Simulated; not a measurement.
# Calculated records

```xyz
5
Lattice="0.000 -4.048 0.000 -4.048 0.000 0.000 0.000 0.000 -4.048" Properties=species:S:1:pos:R:3 pbc="T T T" subject="Screened interactions in BaMoO3 (Pm-3m)" method="DFT, LDA, plane waves, PAW (and 1 further level or step)" program="unnamed code" settings_of_one_run="cutoff 420 eV, 6×6×6 k-mesh, smearing width 0.08 eV, default PAW, coordination {"Mo": "octahedral"}, magnetic state non-magnetic by constraint" cost="2 runs, 5.9 min in all on 4 threads of Arm Neoverse N1, shared host (the runs of this entry)" notes="This run has no spin polarisation, although Mo can carry a moment. The cell and positions are those that the Materials Project relaxed with its own functionals (PBE, PBE+U or r2SCAN), kept fixed. Limits: no spin-orbit coupling. The bands cross the Fermi level under this constraint, which need not be the crystal’s state: magnetic order, correlation or a lattice distortion may open a gap." mo_t2g="U 2.84 eV, U′ 2.24 eV, J 0.28 eV, bare V 11.5 eV" method="constrained RPA on non-magnetic LDA, 6×6×6 mesh, static; search for lower states off"
Ba   -2.024   -2.024   -2.024
Mo    0.000    0.000    0.000
O    -2.024    0.000    0.000
O     0.000    0.000   -2.024
O     0.000   -2.024    0.000
```

[Paths, hosts, dates, memory and timing lines, banners, echoed tables and standing remarks are left out of the program output.]

[Logs are printed without paths, hosts, clocks, repeated set-up lines and the standing remarks that a program may print on its own settings, such as how far it seeks lower states.]

[Runs of the session that timed out or met a known fault of the program may be left out.]

[Hosts, paths, dates, database ids (printed as entryN), source tags and the programs' standing remarks are cut or masked in the printed files.]
